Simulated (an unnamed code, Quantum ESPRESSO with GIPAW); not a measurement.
# Working through the 1H shielding tensor of NH4I

A GIPAW calculation (PBEsol, plane-wave PAW, Quantum ESPRESSO with GIPAW in a patched development version; no macroscopic shape term) gives this shielding tensor, in ppm and Cartesian axes, for one H site of NH4I (atom 3; bound to N; site symmetry m):

```
     10.117        0.000        0.000
      0.000       25.596       -4.965
      0.000       -5.585       13.752
```

The cell is the Imm2 form of a database entry, atoms relaxed, static and at 0 K, with no spin-orbit coupling beside its heavy atoms.

To turn shieldings into shifts, lines fitted to measured solids are used. 1H: δ = (29.71 − σ) / 1.204, zero at TMS, fitted to 11 measured values, from Ca(BH4)2, Ca(OH)2, CsH2PO4, LiBH4, LiH, MgH2, NaH, NaOH and NH4H2PO4, with a scatter of 0.61 ppm r.m.s., with σ taken with the shape term of a sphere (7.0 ppm here). Kinds of site that fitted badly were split off after the misses were seen, so the scatter is that of the points kept.

**Task.** Find the isotropic shielding, the principal values, span and skew, and the reduced anisotropy and asymmetry, and turn them into shifts.

1. The isotropic value is a third of the trace: (10.117 + 25.596 + 13.752) / 3 = 16.49 ppm.

2. Line positions depend to first order on the symmetric part alone, (σ + σᵀ)/2. The antisymmetric part, at most 0.31 ppm here, drops out. Less the isotropic value, the symmetric part is

```
     -6.371        0.000        0.000
      0.000        9.108       -5.275
      0.000       -5.275       -2.736
```

3. For this traceless matrix D, let p = tr(D²)/6 = 31.11 and q = det(D)/2 = 168.0. With φ = arccos(q / p^(3/2)) / 3 = 4.83°, the eigenvalues are 2√p cos(φ + 120°·m): 11.12, -4.75 and -6.37. So σ11 = 10.12, σ22 = 11.74 and σ33 = 27.60 ppm.

4. Span Ω = σ33 − σ11 = 17.49 ppm. Skew κ = 3(σ_iso − σ22)/Ω = 0.81.

5. In the Haeberlen order, zz is the value farthest from σ_iso (27.60), yy the nearest (11.74). The reduced anisotropy is σ_zz − σ_iso = 11.12 ppm and η = (σ_yy − σ_xx)/(σ_zz − σ_iso) = 0.15.

6. On the shift scale δ = (29.71 − σ − 6.96) / 1.204: δ_iso = 5.20 ppm, δ11 = 10.49, δ22 = 9.14, δ33 = -4.03 ppm. From the shielding alone, a static powder pattern of a rigid site has its edges at δ11 and δ33 and its peak at δ22; dipolar couplings among these abundant spins would blur it. The line's scatter, 0.61 ppm, is the least error to expect on δ_iso. The slope was fitted to isotropic values, so its use on principal values is an assumption. The sphere's term is a rough estimate taken as isotropic; its anisotropy can move the principal values by a few ppm, most in hexagonal and trigonal cells, where this build's susceptibility is unreliable.

Wall times in the study that this comes from, which may hold more runs than are used here (PBEsol, H4IN, 6 atoms, k-mesh 5×5×5, cutoff 55 Ry), all on 4 MPI ranks of AMD EPYC 7B13 (Zen 3), shared host:

| program | run | wall time |
| --- | --- | --- |
| Quantum ESPRESSO's pw.x | SCF | 13 s |
| Quantum ESPRESSO's gipaw.x | NMR shieldings | 82 s |

Each time is that of one step. Some steps read the files of earlier runs, which need not all be listed here.

[Banner, clock, file and message-heading lines were taken out of the pw.x and gipaw.x logs.]

[Logs are printed without paths, hosts, clocks, repeated set-up lines and the standing remarks that a program may print on its own settings, such as how far it seeks lower states.]

[Hosts, paths, dates, database ids (printed as entryN), source tags and the programs' standing remarks are cut or masked in the printed files.]

[This study's Quantum ESPRESSO runs used a patched development version (8.0dev).]
